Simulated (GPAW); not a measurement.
GaS (P6_3/mmc), treated twice.

The structure is hexagonal, space group P6_3/mmc (No. 194). Conventional cell: a = 3.585 Å, b = 3.585 Å, c = 15.500 Å, α = 90.00°, β = 90.00°, γ = 120.00°. Ga has 3 S at 2.34 Å and 1 Ga at 2.48 Å nearest. S has 3 Ga at 2.34 Å nearest. Farther neighbours and most contacts between anions are not listed.

```
Ga S
1.0
     3.58500    0.00000    0.00000
    -1.79250    3.10470    0.00000
     0.00000    0.00000   15.50000
Ga S
4 4
Direct
  0.33333 0.66667 0.17000
  0.66667 0.33333 0.67000
  0.33333 0.66667 0.33000
  0.66667 0.33333 0.83000
  0.33333 0.66667 0.60000
  0.66667 0.33333 0.10000
  0.33333 0.66667 0.90000
  0.66667 0.33333 0.40000
```

The cell and positions come from the Crystallography Open Database and are kept as given unless a step says otherwise.

The first (GPAW, G0W0 on LDA, PAW, 3×3×1 mesh, 138 bands, screening to 50 eV, Godby-Needs plasmon pole) moved the gap on the mesh from 1.43 eV to 2.73 eV.

Question: What gap does the second give (GPAW, G0W0 on LDA, PAW, 3×3×1 mesh, 138 bands, screening to 50 eV, multipole)?

2.73 eV, that is +0.002 eV from the first. These two treatments agree here; that need not hold for other pole counts or grids.

These stock PAW sets were not made for GW; the filled d or f shell of Ga lies in the frozen core, which bears on start and correction.

In the G0W0 run levels were corrected at 1 k point alone, so a gap called «on the mesh» is the least over those, and an edge elsewhere would be missed.

Wall times in the study that this comes from, which may hold more runs than are used here (GPAW, LDA, GaS, 8 atoms, k-mesh 3×3×1, cutoff 450 eV), all on 4 MPI ranks of Arm Neoverse V2, shared host:

| run | bands | screening cutoff | frequencies | wall time |
| --- | --- | --- | --- | --- |
| states at fixed density | 148 | – | – | 17 s |
| G0W0 | 138 | 50 eV | plasmon pole | 9.2 s |
| G0W0 | 138 | 50 eV | – | 12 s |

Each time is that of one step. Some steps read the files of earlier runs, which need not all be listed here.

[Paths, hosts, dates, memory and timing lines, banners, echoed tables and standing remarks are left out of the program output.]

[Logs are printed without paths, hosts, clocks, repeated set-up lines and the standing remarks that a program may print on its own settings, such as how far it seeks lower states.]

[Runs of the session that timed out or met a known fault of the program may be left out.]

[Hosts, paths, dates, database ids (printed as entryN), source tags and the programs' standing remarks are cut or masked in the printed files.]
